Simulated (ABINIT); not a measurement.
# Ca2Si (Fm-3m): a self-consistent loop beyond G0W0, cycle by cycle, part 2 of 2

Aim: iterate the self-energy on Ca2Si (Fm-3m) and follow the gap from cycle to cycle.

ABINIT 10.8.3; LDA and many-body steps on it, plane waves. Known limits of the many-body steps: not at the basis limit; mesh may overstate the screening; coarse k mesh.

So far. Step 3 (Screening, 2×2×2 mesh, 73 bands, screening to 106.1 eV): Local fields lower ε∞ by 24 %. On a Γ-centred mesh this coarse the value itself is usually too large, while a short band sum pulls it down. Step 4 (G0W0): The gap on the mesh goes from 0.51 eV to 1.10 eV, a correction of +0.59 eV.

### Step 5. evGW0, cycle 1

This step: evGW0 on LDA, plane waves, norm-conserving pseudopotentials.

Input file run.abi:

```
acell 3*1.0 Angstrom
rprim 
  0.000000000000 3.585232820000 3.585232820000
  3.585232820000 0.000000000000 3.585232820000
  3.585232820000 3.585232820000 -0.000000000000
ntypat 2
znucl 20 14
natom 3
typat 1 1 2
xred 
  0.750000000000 0.750000000000 0.750000000000
  0.250000000000 0.250000000000 0.250000000000
  0.000000000000 0.000000000000 0.000000000000
pp_dirpath "pseudos"
pseudos "Ca.upf, Si.upf"
ecut 30
ngkpt 2 2 2
nshiftk 1
shiftk 0 0 0
kptopt 1
chksymbreak 0
istwfk *1
occopt 1
irdwfk 1
optdriver 4
nband 73
gwcalctyp 10
ecutsigx 30
symsigma 1
nkptgw 3
kptgw 
  0.0000000000 0.0000000000 0.0000000000
  0.5000000000 0.0000000000 0.0000000000
  0.5000000000 0.5000000000 0.0000000000
bdgw 
  9 21
  9 21
  9 21
ecuteps 3.9
irdscr 1
ppmodel 1
indata_prefix "in"
outdata_prefix "out"
tmpdata_prefix "tmp"
```

On the command line:

```sh
> OMP_NUM_THREADS=1 mpirun -n 4 abinit run.abi > log
```

Numbers of over 12 decimals in the logs are rounded to 6 here.

The program printed:

```text
.Version 10.8.3 of ABINIT. v10.8.2 released Aug 2026.

 Symmetries : space group Fm -3 m (#225); Bravais cF (face-center cubic)
[... echo of the input left out ...]
== DATASET  1 ==================================================================
-   mpi_nproc: 4, omp_nthreads: 1 (-1 if OMP is not activated)

--- !DatasetInfo
iteration_state: {dtset: 1, }
dimensions: {natom: 3, nkpt: 3, mband: 73, nsppol: 1, nspinor: 1, nspden: 1, mpw: 4910, }
cutoff_energies: {ecut:  30.0, pawecutdg:  -1.0, }
electrons: {nelect:   2.40000000E+01, charge:   0.00000000E+00, occopt:   1.00000000E+00, tsmear:   1.00000000E-02, }

 SIGMA: Calculation of the GW corrections

 Based on a program developped by R.W. Godby, V. Olevano, G. Onida, and L. Reining.
 Incorporated in ABINIT by V. Olevano, G.-M. Rignanese, and M. Torrent.
.Using double precision arithmetic ; gwpc =  8

[... cell and pseudopotentials left out ...]
--------------------------------------------------------------------------------

 ==== K-mesh for the wavefunctions ====
 Number of points in the irreducible wedge :     3
[... list of points left out ...]
 Together with 48 symmetry operations and time-reversal symmetry
 yields     8 points in the full Brillouin Zone.

 ==== Q-mesh for screening function ====
 Number of points in the irreducible wedge :     3
[... list of points left out ...]
 Together with 48 symmetry operations and time-reversal symmetry
 yields     8 points in the full Brillouin Zone.

 vcoul_init : cutoff-mode = AUXILIARY_FUNCTION
 q-points for optical limit:   1
     1)      0.000010    0.000020    0.000030
 setmesh: FFT mesh size selected  =    48x   48x   48
          total number of points  =       110592

 Number of electrons calculated from density =   24.0000; Expected =   24.0000
[...]
--- !SelfEnergy_ee
iteration_state: {dtset: 1, }
kpoint     : [   0.500,    0.000,    0.000, ]
spin       : 1
KS_gap     :    2.418
QP_gap     :    3.345
Delta_QP_KS:    0.928
data: !SigmaeeData |
     Band     E_DFT   <VxcDFT>   E(N-1)  <Hhartree>   SigX  SigC[E(N-1)]    Z     dSigC/dE  Sig[E(N)]  DeltaE  E(N)_pert E(N)_diago
[...]
--- !SelfEnergy_ee
iteration_state: {dtset: 1, }
kpoint     : [   0.500,    0.500,    0.000, ]
spin       : 1
KS_gap     :    0.509
QP_gap     :    1.096
Delta_QP_KS:    0.588
data: !SigmaeeData |
     Band     E_DFT   <VxcDFT>   E(N-1)  <Hhartree>   SigX  SigC[E(N-1)]    Z     dSigC/dE  Sig[E(N)]  DeltaE  E(N)_pert E(N)_diago
[...]
20     8.864   -16.187     8.864    25.052    -8.119    -5.166     0.722    -0.385   -14.092     2.096    10.960    11.767
       21     9.228   -15.350     9.228    24.579    -7.581    -5.208     0.723    -0.384   -13.500     1.851    11.079    11.789

 New Fermi energy :        1.546954E-01 Ha ,    4.209476E+00 eV

 === QP Band Gaps ===
  >>>> For spin  1
   Minimum direct gap =   1.2703 [eV], located at k-point      :   0.5000  0.5000  0.0000
   Fundamental gap    =   1.0768 [eV], Top of valence bands at :   0.5000  0.0000  0.0000
                                       Bottom of conduction at :   0.5000  0.5000  0.0000

 writing QP data on file : out_QPS

 Convergence of QP corrections
 >>>>> For spin  1 <<<<<
.  kptgw no:  1; Maximum DeltaE = (  -0.000  -0.000) for band index:  6
.  kptgw no:  2; Maximum DeltaE = (   1.079   0.000) for band index: 13
.  kptgw no:  3; Maximum DeltaE = (  -0.050  -0.000) for band index: 12

== END DATASET(S) ==============================================================
================================================================================

 -outvars: echo values of variables after computation  --------
           etotal      0.0000000000E+00
            nband          73
             nkpt           3
          spgroup         225
 [... the other variables as echoed above ...]

 Calculation completed.
```

Run time: 9.9 s. Hardware: 4 MPI ranks of Intel Xeon 6975P-C (Granite Rapids), shared host; peak memory 1 GiB.

Numbers from this step:

* quasiparticle gap on the points computed: 1.077 eV
* gap of the density functional on the mesh: 0.5089 eV
* k of the valence top: 0.5, 0, 0
* k of the conduction bottom: 0.5, 0.5, 0
* Z at the valence top: 0.75
* Z at the conduction bottom: 0.774
* least direct quasiparticle gap on the computed points: 1.27 eV

Against G0W0 in ABINIT (2×2×2 mesh, 73 bands, screening to 106.1 eV, Godby-Needs plasmon pole), the gap moves by −0.020 eV. This first cycle still uses the starting levels; it takes the full correction, at all points of the mesh, and its linearised value is 0.970 eV, which differs from the one-shot value, so the two runs differ in points or set-up as well.

### Step 6. evGW0, cycle 2

The corrected levels of the last cycle go back in.

Changes to run.abi since step 5:

```diff
@@ -41,2 +41,3 @@
 ppmodel 1
+irdqps 1
 indata_prefix "in"
```

The program printed:

```text
.Version 10.8.3 of ABINIT. v10.8.2 released Aug 2026.

 Symmetries : space group Fm -3 m (#225); Bravais cF (face-center cubic)
[... echo of the input left out ...]
== DATASET  1 ==================================================================
-   mpi_nproc: 4, omp_nthreads: 1 (-1 if OMP is not activated)

--- !DatasetInfo
iteration_state: {dtset: 1, }
dimensions: {natom: 3, nkpt: 3, mband: 73, nsppol: 1, nspinor: 1, nspden: 1, mpw: 4910, }
cutoff_energies: {ecut:  30.0, pawecutdg:  -1.0, }
[...]
Convergence of QP corrections
 >>>>> For spin  1 <<<<<
.  kptgw no:  1; Maximum DeltaE = (   0.000   0.000) for band index:  1
.  kptgw no:  2; Maximum DeltaE = (  -0.031  -0.000) for band index: 13
.  kptgw no:  3; Maximum DeltaE = (   0.065   0.000) for band index: 12

== END DATASET(S) ==============================================================
================================================================================

 -outvars: echo values of variables after computation  --------
           etotal      0.0000000000E+00
            nband          73
             nkpt           3
          spgroup         225
 [... the other variables as echoed above ...]

 Calculation completed.
```

The job ended after 9.8 s (4 MPI ranks; peak memory 0.85 GiB).

This step gave:

| Quantity | Value |
| --- | --- |
| quasiparticle gap on the points computed | 1.032 eV |
| gap of the density functional on the mesh | 0.5089 eV |
| k of the valence top | 0.5, 0, 0 |
| k of the conduction bottom | 0.5, 0.5, 0 |
| least direct quasiparticle gap on the computed points | 1.187 eV |

Against the cycle before, the gap moves by −0.045 eV.

### Step 7. evGW0, cycle 3

run.abi is that of step 6.

The program printed:

```text
.Version 10.8.3 of ABINIT. v10.8.2 released Aug 2026.

 Symmetries : space group Fm -3 m (#225); Bravais cF (face-center cubic)
[... echo of the input left out ...]
== DATASET  1 ==================================================================
-   mpi_nproc: 4, omp_nthreads: 1 (-1 if OMP is not activated)

--- !DatasetInfo
iteration_state: {dtset: 1, }
dimensions: {natom: 3, nkpt: 3, mband: 73, nsppol: 1, nspinor: 1, nspden: 1, mpw: 4910, }
cutoff_energies: {ecut:  30.0, pawecutdg:  -1.0, }
[...]
Convergence of QP corrections
 >>>>> For spin  1 <<<<<
.  kptgw no:  1; Maximum DeltaE = (   0.000   0.000) for band index:  1
.  kptgw no:  2; Maximum DeltaE = (  -0.002  -0.000) for band index: 13
.  kptgw no:  3; Maximum DeltaE = (  -0.013   0.000) for band index: 12

== END DATASET(S) ==============================================================
================================================================================

 -outvars: echo values of variables after computation  --------
           etotal      0.0000000000E+00
            nband          73
             nkpt           3
          spgroup         225
 [... the other variables as echoed above ...]

 Calculation completed.
```

It took 10 s on 4 MPI ranks; peak memory 1 GiB; 39 s of CPU time.

This step gave:

```
quasiparticle gap on the points computed              : 1.037 eV
gap of the density functional on the mesh             : 0.5089 eV
k of the valence top                                  : 0.5, 0, 0
k of the conduction bottom                            : 0.5, 0.5, 0
least direct quasiparticle gap on the computed points : 1.198 eV
```

Against the cycle before, the gap moves by +0.005 eV.

### Step 8. The runs together

Times are wall times on 4 MPI ranks of Intel Xeon 6975P-C (Granite Rapids), shared host, good to a factor of about two. A run's time includes the screening step that it read.

```tsv
run	mesh	bands	screening cutoff (eV)	DFT gap (eV)	gap on the mesh (eV)	direct (eV)	ε∞ used	time
G0W0	2×2×2	73	106.1	0.509	1.097	1.097	68.43	9.1 s
evGW0, cycle 1	2×2×2	73	106.1	0.509	1.077	1.270	68.43	14 s
evGW0, cycle 2	2×2×2	73	106.1	0.509	1.032	1.187	68.43	14 s
evGW0, cycle 3	2×2×2	73	106.1	0.509	1.037	1.198	68.43	15 s
```

### Step 9. Results

```yaml
g0w0: 1.097 eV
evgw0_cycle_1: 1.077 eV
evgw0_cycle_2: 1.032 eV
evgw0_cycle_3: 1.037 eV
known_limits: not at the basis limit; mesh may overstate the screening; coarse k mesh
```

Only the bands that the input lists are updated; the others, empty or deep, keep the functional's energies or take a rigid shift. evGW0 ends at 1.04 eV, −0.06 eV from G0W0, after 3 cycles that took 30 s beside the first screening; the last moved the gap by 0.005 eV. Bands and cutoff are finite, so the gap is not at the basis limit. The miss can reach some tenths of an eV and take either sign; the mesh is an error of its own. In the G0W0 runs levels were corrected at 2 k points alone, so a gap called «on the mesh» is the least over those, and an edge elsewhere would be missed. The 2×2×2 mesh is coarse for this cell, which bears on the long-range parts of exchange and screening. The RPA ε∞ on this mesh reaches over 25; with a narrow direct gap a coarse mesh can overstate it, and the correction is then too small.

[Paths, hosts, dates, memory and timing lines, banners, echoed tables and standing remarks are left out of the program output.]

[Logs are printed without paths, hosts, clocks, repeated set-up lines and the standing remarks that a program may print on its own settings, such as how far it seeks lower states.]

[Runs of the session that timed out or met a known fault of the program may be left out.]

[Hosts, paths, dates, database ids (printed as entryN), source tags and the programs' standing remarks are cut or masked in the printed files.]

[G0W0 gaps are taken among the corrected bands and points alone; a level outside them can change the order at an edge.]

[Where the unnamed code stands beside ABINIT at settings called matched, ABINIT's density can come from a denser mesh and the files from another edition; pairs whose starting gaps differed by over 0.03 eV were left out, so agreement reads better than it is.]
